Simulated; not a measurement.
```json
{"subject": "Ba2WCoO6: unfolded bands", "lattice_ang": [[-2.912, 2.9164, 4.1104], [2.912, -2.9164, 4.1104], [2.912, 2.9164, -4.1104]], "atoms": [["W", 0.5, 0.0, 0.5], ["Ba", 0.2495, 0.2495, 0.0], ["Ba", 0.7505, 0.7505, 0.0], ["Co", 0.0, 0.5, 0.5], ["O", 0.7389, 0.2389, 0.5], ["O", 0.262, 0.762, 0.024], ["O", 0.738, 0.762, 0.5], ["O", 0.262, 0.238, 0.5], ["O", 0.738, 0.238, 0.976], ["O", 0.2611, 0.7611, 0.5]], "method": "DFT, r2SCAN+U, plane-wave PAW, default files, scalar-relativistic", "program": "unnamed code", "settings": "cutoff 500 eV, 8×8×8 k-mesh, Fermi-Dirac occupations, smearing width 0.05 eV, collinear spin, photon energies (21.2, 60, 1486.7, 5950) eV, gaussian fwhm 0.3 eV, lorentzian fwhm at zero 0.2 eV, lorentzian slope 0.08 eV per eV, sample temperature 77 K, light linear, emission gaussian fwhm 0.5 eV, DOS k mesh 12×12×12, DOS method tetrahedron, spectral half width 0.2 eV, supercell matrix ([-1, 0, 1], [1, 0, 1], [0, 1, -1]), paw, PAW set soft 2, starting moments 0 0 0 2 0 0 0 0 0 0 μB", "cost": "1 run, 7.5 min in all on 4 threads of Intel Xeon 6975P-C (Granite Rapids), shared host (the runs of this entry)", "notes": "In doubt: on Fe and Co compounds r2SCAN can change the orbital order between nearby geometries, unless the shell is half filled, which bears on forces and vibrations. The run is spin-polarised, with a total moment of 3.00 μB a cell (absolute 3.08). The program’s warnings: look outside group, minimisation memory short and stability check not made. The metal moments are parallel here, while many such compounds order antiferromagnetically, which changes gaps and band edges. Spin–orbit coupling is left out, which matters for the heavy atoms here. Semilocal Kohn–Sham gaps are too small.", "results": {"least_gap_of_the_main_run_on_its_meshes_and_path": "1.83 eV", "valence_top_among_the_solved_points": "0.00 eV, weight 0.51 at (0.00, 1.00, 0.50) of the small cell's zone", "conduction_bottom_among_the_solved_points": "1.83 eV, weight 0.78 at (0.00, 0.00, 0.00) of the small cell's zone", "weight_of_the_stored_levels_near_the_edges_6_ev_each_way_at_most_held_by_levels_of_under_half_a_state": "20 %, in 13.1 levels a point", "strongest_listed_peak_within_13_ev_of_the_zero_at_1486p7_ev": "11.0 eV binding, mostly Ba 5p", "strongest_listed_peak_within_13_ev_of_the_zero_at_21p2_ev": "1.6 eV binding, mostly O 2p", "w_5d_centre_of_the_filled_part": "-6.80 eV (3.8 states an atom)"}}
```

[Logs are printed without paths, hosts, clocks, repeated set-up lines and the standing remarks that a program may print on its own settings, such as how far it seeks lower states.]

[Hosts, paths, dates, database ids (printed as entryN), source tags and the programs' standing remarks are cut or masked in the printed files.]

[Maps of the electrostatic potential energy from the program leave out the sawtooth potential of an applied field or a dipole correction, so their vacuum need not be flat; work functions include it.]
